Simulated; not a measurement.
# SiO2 (model structure): convergence and level of theory in optics

Aim: to see which settings the spectrum of SiO2 (model structure) depends on, and what each costs. The structure is a model built here, which may or may not match a known phase.

Calculated with an electronic-structure code; DFT, PBE, plane-wave PAW, default files, scalar-relativistic, independent-particle optical response without local fields.

In doubt: masses and optical values from hybrid runs of this build are listed as unsure, which bears on optical spectra.

## Step 1: Starting point

The cell holds 3 atoms: 1 Si and 2 O. Cell: a = 2.933 Å, b = 2.933 Å, c = 27.484 Å, α = 90.0°, β = 90.0°, γ = 60.0°. All Sn replaced by Si in a single layer of SnO2. Vacuum lies along c. The height across the vacuum is the one that the program set for its solve, not the one typed.

## Step 2: Relaxation

Spectra hang on bond lengths, so the cell is first brought to its minimum.

This step: DFT, PBE, plane-wave PAW, default files, scalar-relativistic, relaxation.

The input, input.yaml:

```yaml
crystal:
  lattice:
    - [2.93344264, 0.0, 0.0]
    - [1.46672132, 2.54043585, 0.0]
    - [0.0, 0.0, 18.03074667]
  atoms:
    - { symbol: Si, position: [0.33333333, 0.33333333, 0.5] }
    - { symbol: O, position: [0.0, 0.0, 0.44892309] }
    - { symbol: O, position: [0.66666667, 0.66666667, 0.55107691] }
  periodic: [true, true, false]
kpoints:
  mp_grid: { grid: [10, 10, 1] }
scf:
  occupations: { method: fermi_dirac, width: 0.05 }
hamiltonian:
  xc: pbe
  pseudopotentials: { kind: paw }
output:
  forces: true
  stress: true
relax:
  f_tol: 0.02
  max_steps: 50
  cell: {}
```

Started as:

```bash
$ dft run input.yaml --threads 4 --pin off --max-ram 8192MiB --backend cpu --events-out ev --progress --plain --runs-dir out
```

Numbers of over 12 decimals in the logs are rounded to 6 here.

Log:

```text
[...]
F+E_penalty+E_count = -1773.14865818 eV   max|allowed force component| = 1.839e-3 eV/Å   (the final SCF, on the basis selected at the relaxed cell)
  cell:  # Å, volume = 173.2862 Å³
    - [2.698225, 0.0, 0]
    - [1.349112, 2.336731, 0]
    - [0, 0, 27.483819]
  atoms:
    - { symbol: Si, position: [0.333333, 0.333333, 0.328025] }
    - { symbol: O, position: [0, 0, 0.294701] }
    - { symbol: O, position: [0.666667, 0.666667, 0.361348] }
[key lines of the parts left out:]
SCF converged after 6 iterations
Free energy (F): -1773.148658 eV
Fermi energy:    -5.601620 eV
P = ½ c Tr σ = 0.0037 N/m
```

Wall time 14 s (4 threads of Intel Xeon Platinum 8375C at 2.90GHz (Ice Lake), shared host); peak memory 0.43 GiB; 34 s of CPU time.

With the open boundary the program solves in a cell lengthened to 27.5 Å along the normal; volumes below are of that cell.

Relaxation path:

```csv
step,energy less that of the first step (eV),largest force component (eV/Å),volume (Å³)
1,0.0000,1.2931,204.82
2,-0.5101,1.5324,187.09
3,-0.6570,1.6783,168.49
4,-0.7652,0.2848,174.72
5,-0.7700,0.0248,173.74
6,-0.7700,0.0014,173.71
7*,-0.7611,0.0055,173.71
8,-0.7616,0.0019,173.29
9*,-0.7612,0.0018,173.29
```

Relaxation steps marked * repeat the geometry before them on a plane-wave basis chosen anew for their cell, so energy and pressure can jump there.

Forces are held to the 12 operations that the run works with; a distortion that breaks them can't arise in this run.

```csv
cell as run,before,after,change
a (Å),2.933,2.698,-8.0 %
b (Å),2.933,2.698,-8.0 %
```

The relaxed structure:

```cif
data_structure
_symmetry_space_group_name_H-M 'P 1'
_symmetry_Int_Tables_number 1
_cell_length_a 2.6982
_cell_length_b 2.6982
_cell_length_c 27.4838
_cell_angle_alpha 90.000
_cell_angle_beta 90.000
_cell_angle_gamma 60.000
_cell_volume 173.29
loop_
_atom_site_label
_atom_site_type_symbol
_atom_site_fract_x
_atom_site_fract_y
_atom_site_fract_z
_atom_site_occupancy
Si1 Si 0.33333 0.33333 0.32802 1
O2 O 0.00000 0.00000 0.29470 1
O3 O 0.66667 0.66667 0.36135 1
```

The relaxation ends with a largest force component of 0.0018 eV/Å.

## Step 3: Spectrum

The spectrum is a sum over vertical transitions between filled and empty bands at the fixed density, so many empty bands are needed.

This step: DFT, PBE, plane-wave PAW, default files, scalar-relativistic, independent-particle optical response without local fields.

The input, input.yaml:

```yaml
crystal:
  lattice:
    - [2.6982248279, 0.0, 0.0]
    - [1.349112414, 2.3367312461, 0.0]
    - [0.0, 0.0, 16.83]
  atoms:
    - { symbol: Si, position: [0.3333333333, 0.3333333333, 0.5] }
    - { symbol: O, position: [0.0, 0.0, 0.4455822578] }
    - { symbol: O, position: [0.6666666667, 0.6666666667, 0.5544177422] }
kpoints:
  mp_grid: { grid: [11, 11, 1] }
scf:
  occupations: { method: fixed }
hamiltonian:
  xc: pbe
  pseudopotentials: { kind: paw }
output:
  optics:
    e_range: [0, 20]
    de: 0.05
    sigma: 0.1
    nscf_kmesh: { grid: [21, 21, 1] }
    bands: { spectra_wanted_up_to: 20 }
```

Log:

```text
[...]
Crystal: 3 atoms, lattice volume = 106.114 Å³
Basis set: ecut = 420 eV, 2103 PW (Γ)
Bands: 12, of which v1, the nominal top of the filled ones, is band 8 counted from 1 (7 counted from 0)
[...]
k-points: 16 of 121
[...]
SCF 1 converged in 8 iterations: F = -1773.148576 eV  dr2 = 1.56e-12
[...]
SCF converged after 8 iterations
Free energy (F): -1773.148576 eV
[...]
Fermi energy:    -5.003998 eV
[...]
(head of the table of spectra)
# eps_inf(xx yy zz) = 1.643541 1.643541 1.504221
# eps_inf_bands = all
# eps_inf_summed_bands(xx yy zz) = 1.618072 1.618072 1.474633
# eps_inf_completed(xx yy zz) = 1.643541 1.643541 1.504221
# k_sum = mesh_cells
# eps2_relative_error = 0.0006
# eps_inf_relative_error = 0.0044
# f_sum_n_eff(xx yy zz) = 9.805264 9.805264 9.305544 of n_electrons = 16.000000
# f_sum_n_eff_momentum_only(xx yy zz) = 10.571995 10.571995 9.997887
# n_bands = 36
# n_bands_set_by = photon_energy
# valid_up_to_ev = 25.910069
# evaluated_top_ev = 56.450000
# all_electron_strengths = true
# band_completion = completed
# lanczos_steps = 8
# wanted_up_to_ev = 20.000000
# change_inside_cells = 0.0010 (estimated)
```

Run time: 15 s. Hardware: 4 threads; peak memory 0.7 GiB.

Read-outs, printed or worked out from the files:

| Item | Value |
| --- | --- |
| static polarisability along x | 0.8619 Å |
| onset (0.5 % absorbance, or the direct gap if higher) | 7.393 eV |
| strongest absorbance peak | 11.88 eV |
| peak absorbance | 24.38 % |
| least direct gap on the mesh | 7.169 eV |
| bands summed | 36 |
| spectra valid up to | 25.91 eV |
| program's estimate of the k-sum error in Im epsilon | 0.06 % |
| electrons in the f-sum | 9.805 |

The absorbance of the free sheet, E ∥ x or y has structure finer than the step of the table below, so its rows give means over 1 eV, whole bins alone (the curve runs from 0 to 20 eV). Peaks (eV: height): 11.9: 24.3, 14.7: 14.2, 15.8: 15.6.

Absorbance of the free sheet, E ∥ x or y against photon energy; means over each step:

photon energy (eV), absorbance of the free sheet, E ∥ x or y (%) and a bar from the least value:
```
        6        0.0 
        7        0.2 
        8        2.6 ####
        9        3.7 ######
       10        4.8 ########
       11        9.2 ###############
       12       18.4 ##############################
       13       11.5 ###################
       14       11.7 ###################
       15       12.8 #####################
       16       14.5 ########################
       17       11.9 ####################
       18        9.1 ###############
       19        6.9 ###########
```

## Step 4: Line width, 0.03 eV

The broadening is typed; it stands in for lifetimes and for the finite mesh, and it sets peak heights.

Changes to input.yaml since step 3:

```diff
@@ -20,3 +20,3 @@
     de: 0.05
-    sigma: 0.1
+    sigma: 0.03
     nscf_kmesh: { grid: [21, 21, 1] }
```

Log:

```text
[...]
Crystal: 3 atoms, lattice volume = 106.114 Å³
Basis set: ecut = 420 eV, 2103 PW (Γ)
Bands: 12, of which v1, the nominal top of the filled ones, is band 8 counted from 1 (7 counted from 0)
[...]
k-points: 16 of 121
[...]
SCF 1 converged in 8 iterations: F = -1773.148576 eV  dr2 = 1.56e-12
[...]
SCF converged after 8 iterations
Free energy (F): -1773.148576 eV
[...]
Fermi energy:    -5.003998 eV
[...]
(head of the table of spectra)
# eps_inf(xx yy zz) = 1.643522 1.643522 1.504209
# eps_inf_bands = all
# eps_inf_summed_bands(xx yy zz) = 1.618054 1.618054 1.474621
# eps_inf_completed(xx yy zz) = 1.643522 1.643522 1.504209
# k_sum = mesh_cells
# eps2_relative_error = 0.0014
# eps_inf_relative_error = 0.0044
# f_sum_n_eff(xx yy zz) = 9.805264 9.805264 9.305544 of n_electrons = 16.000000
# f_sum_n_eff_momentum_only(xx yy zz) = 10.571995 10.571995 9.997887
# n_bands = 36
# n_bands_set_by = photon_energy
# valid_up_to_ev = 26.120069
# evaluated_top_ev = 56.100000
# all_electron_strengths = true
# band_completion = completed
# lanczos_steps = 8
# wanted_up_to_ev = 20.000000
# change_inside_cells = 0.0010 (estimated)
```

Wall time 16 s (4 threads); peak memory 0.74 GiB.

Numbers from this step:

```
onset (0.5 % absorbance, or the direct gap if higher) : 7.434 eV
strongest absorbance peak                             : 11.93 eV
peak absorbance                                       : 26.06 %
spectra valid up to                                   : 26.12 eV
program's estimate of the k-sum error in Im epsilon   : 0.14 %
```

The absorbance of the free sheet has structure finer than the step of the table below, so its rows give means over 1 eV, whole bins alone (the curve runs from 0 to 20 eV). Peaks (eV: height): base run 11.9: 24.3, 14.7: 14.2, 15.8: 15.6; line width, 0.03 eV 11.9: 25.8, 14.7: 15.1, 15.4: 16.5, 16.6: 15.7, 17.4: 13.5.

The runs together. Absorbance of the free sheet against photon energy; means over each step:

```csv
photon energy (eV),base run (%),"line width, 0.03 eV (%)"
6,0,0
7,0.155,0.113
8,2.62,2.66
9,3.68,3.68
10,4.76,4.75
11,9.22,9.20
12,18.4,18.3
13,11.5,11.5
14,11.7,11.6
15,12.8,12.9
16,14.5,14.4
17,11.9,11.9
18,9.11,9.10
19,6.88,6.86
```

The static polarisability stays at 0.862 Å, the least direct gap stays at 7.17 eV, the onset goes from 7.39 to 7.43 eV and the strongest peak stays at 11.9 eV, at about the same cost.

## Step 5: Hybrid HSE06

A hybrid functional mixes in exact exchange, which opens the gap towards quasiparticle values at a higher cost.

This step: DFT, HSE06, plane-wave PAW, default files, scalar-relativistic, independent-particle optical response without local fields.

Changes to input.yaml since step 4:

```diff
@@ -10,7 +10,8 @@
 kpoints:
-  mp_grid: { grid: [11, 11, 1] }
+  mp_grid: { grid: [6, 6, 1] }
 scf:
   occupations: { method: fixed }
+  n_extra_bands: 16
 hamiltonian:
-  xc: pbe
+  xc: hse06
   pseudopotentials: { kind: paw }
@@ -20,4 +21,4 @@
     de: 0.05
-    sigma: 0.03
-    nscf_kmesh: { grid: [21, 21, 1] }
-    bands: { spectra_wanted_up_to: 20 }
+    sigma: 0.15
+    nscf_kmesh: { grid: [9, 9, 1] }
+    bands: scf
```

Log:

```text
[...]
Crystal: 3 atoms, lattice volume = 106.114 Å³
Basis set: ecut = 420 eV, 2103 PW (Γ)
Bands: 24, of which v1, the nominal top of the filled ones, is band 8 counted from 1 (7 counted from 0)
[...]
k-points: 7 of 36
[...]
SCF 3 converged in 6 iterations: F = -1773.433773 eV  dr2 = 3.87e-12
[...]
SCF 4 converged in 3 iterations: F = -1773.433773 eV  dr2 = 1.90e-12
[...]
Free energy (F): -1773.433773 eV
[...]
Fermi energy:    -6.351601 eV
[...]
(head of the table of spectra)
# eps_inf(xx yy zz) = 1.481767 1.481767 1.365803
# eps_inf_bands = summed_by_request
# eps_inf_summed_bands(xx yy zz) = 1.481767 1.481767 1.365803
# k_sum = mesh_points (a hybrid's exchange is known at the k-points alone)
# f_sum_n_eff(xx yy zz) = 9.635286 9.635286 8.605205 of n_electrons = 16.000000
# f_sum_n_eff_momentum_only(xx yy zz) = 8.619437 8.619437 7.791050
# n_bands = 24
# valid_up_to_ev = 17.924512
# loss_band_truncation_warned_of = loss_summed_bands_xx loss_summed_bands_yy loss_summed_bands_zz
# evaluated_top_ev = 47.400000
# all_electron_strengths = true
```

It took 3.6 min on 4 threads; peak memory 0.91 GiB.

Read-outs, printed or worked out from the files:

- static polarisability along x: 0.6452 Å
- least direct gap on the mesh: 9.123 eV
- bands summed: 24
- spectra valid up to: 17.92 eV
- electrons in the f-sum: 9.635

The sum runs over mesh points 0.30 Å⁻¹ apart with no interpolation, so peaks are partly noise of the mesh and static values carry its error.

The runs together. Table of absorbance of the free sheet by photon energy; read off at these points:

```csv
photon energy (eV),base run (%),hybrid HSE06 (%)
7.00,1.1e-4,0
7.50,2.07,0
8.00,2.63,0
8.50,2.48,0
9.00,4.40,0.0318
9.50,4.59,0.852
10.00,4.34,6.43
10.50,6.03,0.712
11.00,8.99,0.879
11.50,12.3,12.5
11.90,24.3,2.78
12.00,22.2,4.86
12.50,14.1,5.06
13.00,10.9,10.3
13.50,10.5,18.9
13.60,10.2,20.8
14.00,12.2,20.3
14.50,12.8,12.0
14.65,14.2,4.28
15.00,11.1,11.5
15.30,12.8,28.1
15.50,15.1,13.7
15.85,15.6,10.9
16.00,15.0,12.0
16.50,14.6,10.9
16.60,14.9,15.1
17.00,10.2,12.3
17.40,12.5,11.6
17.50,11.9,14.0
18.00,8.58,-
18.50,7.26,-
19.00,7.89,-
19.50,6.31,-
20.00,4.82,-
```

The static polarisability goes from 0.862 to 0.645 Å and the least direct gap goes from 7.17 to 9.12 eV, at 15 times the base run's time. The lines are 0.15 eV wide here and 0.1 eV there, which moves peaks by itself. Part of this change is the error of a sum at mesh points without interpolation, not the method.

## Step 6: Another setting tried

In this try the input is made faulty on purpose, to show what that does.

This step: DFT, PBE, plane-wave PAW, default files, scalar-relativistic, independent-particle optical response without local fields.

Changes to input.yaml since step 5:

```diff
@@ -10,8 +10,8 @@
 kpoints:
-  mp_grid: { grid: [6, 6, 1] }
+  mp_grid: { grid: [11, 11, 1] }
 scf:
   occupations: { method: fixed }
-  n_extra_bands: 16
+  max_iter: 60
 hamiltonian:
-  xc: hse06
+  xc: pbe
   pseudopotentials: { kind: paw }
@@ -21,4 +21,6 @@
     de: 0.05
-    sigma: 0.15
-    nscf_kmesh: { grid: [9, 9, 1] }
-    bands: scf
+    sigma: 0.1
+    nscf_kmesh: { grid: [21, 21, 1] }
+    bands: { spectra_wanted_up_to: 20 }
+basis:
+  ecutwfc: 90
```

Log:

```text
Warning: basis.ecutwfc = 90 eV is below the records' recommended 420 eV, and the density's cutoff is lower with it unless basis.ecutrho_ratio is high enough to keep the records' density cutoff: compare with a run at a higher cutoff
Warning: basis.ecutrho_ratio 4 (ecutrho = 360 eV, dense FFT grid 9×9×54): the grid does not resolve the core-correction charge of Si (measure 0.96 e/Å^2.5), O (0.70); warned from 0.08. The energy and each atom's force then go with where the atoms sit on the grid: [figures from the program's tests cut] If this deck is also warned that a cutoff or its ratio is below what is recommended, mend that before anything below. [...]
[...]
Crystal: 3 atoms, lattice volume = 106.114 Å³
Basis set: ecut = 90 eV, 195 PW (Γ)
Bands: 12, of which v1, the nominal top of the filled ones, is band 8 counted from 1 (7 counted from 0)
Symmetry: 12 space group operations
[...]
k-points: 16 of 121
[...]
SCF iter   1: F=—  HF=-1698.908938 eV  |F-HF|=—  |Δ(HF+E_count)|=         —  Δρ=3.37e-1  dr2=7.84e1  ethr=1.77e-3  ⟨swp⟩=6.1  Hψ=1310  notcnv=0  defer=30
[...]
SCF iter  11: F=-1654.895331 eV  HF=-1654.895331 eV  |F-HF|=3.18e-12  |Δ(HF+E_count)|=  5.23e-12  Δρ=1.99e-8  dr2=4.24e-13  ethr=1.00e-12  ⟨swp⟩=12.2  Hψ=1459  notcnv=0
SCF 1 converged in 11 iterations: F = -1654.895331 eV  dr2 = 4.24e-13
[...]
NSCF: frozen V_eff on 48 k-points
[...]
output.optics: what the bands over the 40 summed would add to eps1, eps2 and the energy-loss function is held between a lower and an upper bound (3 Lanczos steps). eps1, eps2 and their loss function (loss_summed_bands) are given on every row as the summed bands alone make them. Along an axis, on a row where the two bounds hold the loss function to about 1 % of the greater of itself and 0.5 % of |1/eps|, its cell (loss_completed) is given, with the completed eps1 and eps2 that it is formed of (a cell that is left empty reads nan in the table and null in the record). The two bounds hold it so along every axis on all 401 rows up to 20.000 eV. [rest of the remark cut]
SCF converged after 11 iterations
Free energy (F): -1654.895331 eV
[...]
Internal energy: -1654.895331 eV  (E = F + TS)
E sigma→0 (E₀):  -1654.895331 eV
Fermi energy:    -3.938697 eV
[...]
--- Band table (eV; the first three rows and the last of 16) ---
  k-point 0: bands = [... 4 lower, -5.8599, -5.3315, -5.3315, -4.7392, -0.9638, 1.7042, 3.4083, 3.4330]
  k-point 1: bands = [... 4 lower, -6.1901, -5.6687, -5.2235, -4.6036, 0.8285, 2.5671, 3.6168, 3.6989]
  k-point 2: bands = [... 4 lower, -7.1644, -6.8712, -5.2773, -4.1233, 2.2130, 3.7384, 4.4282, 4.4803]
  k-point 15: bands = [... 4 lower, -12.3524, -9.7323, -5.7844, -5.2290, 6.5050, 8.3126, 8.3455, 9.1706]
```

Wall time 4 s (4 threads); peak memory 0.53 GiB; 13 s of CPU time.

In the SCF lines HF is the Harris–Foulkes energy and dr2 the Hartree energy of the density residual, in eV; the loop may stop once dr2 is under the threshold and the program's other checks hold. Hψ counts applications of the Hamiltonian.

The run finished. A setting was moved off its sound value on purpose, so it serves as a test and not as the result.

The fault put into the input: a cutoff far too low (basis = {"ecutwfc": 90}).

The cure is to go back to the base run's input.

The static polarisability goes from 0.862 to 1.14 Å, the least direct gap goes from 7.17 to 3.78 eV, the onset goes from 7.39 to 4.71 eV and the strongest peak goes from 11.9 to 11.7 eV, in 27 % of the base run's time.

The absorbance of the free sheet has structure finer than the step of the table below, so its rows give means over 0.5 eV, whole bins alone (the curve runs from 0 to 20 eV). Peaks (eV: height): sound run 11.90: 24.3, 14.65: 14.2, 15.85: 15.6; this run 8.95: 11.8, 11.75: 17.2, 16.35: 12.9.

The runs together. Table of absorbance of the free sheet by photon energy; means over each step:

```csv
photon energy (eV),sound run (%),this run (%)
3.5,0,1.4e-4
4.0,0,0.00378
4.5,0,0.174
5.0,0,1.64
5.5,0,1.31
6.0,0,1.59
6.5,0,2.21
7.0,0.00312,3.43
7.5,1.66,5.56
8.0,2.64,7.32
8.5,2.51,9.34
9.0,3.90,9.98
9.5,4.58,7.90
10.0,4.47,7.51
10.5,5.97,6.80
11.0,9.23,10.9
11.5,14.0,14.7
12.0,21.0,13.1
12.5,14.1,10.5
13.0,11.1,10.9
13.5,10.4,11.6
14.0,11.9,10.8
14.5,13.2,11.2
15.0,11.8,10.2
15.5,14.5,11.1
16.0,14.8,11.3
16.5,13.9,12.0
17.0,10.7,10.7
17.5,11.3,11.2
18.0,9.01,10.7
18.5,7.27,9.16
19.0,7.24,7.97
19.5,5.97,7.11
```

(Continued in part 2 of 2.)

[Logs are printed without paths, hosts, clocks, repeated set-up lines and the standing remarks that a program may print on its own settings, such as how far it seeks lower states.]

[Hosts, paths, dates, database ids (printed as entryN), source tags and the programs' standing remarks are cut or masked in the printed files.]
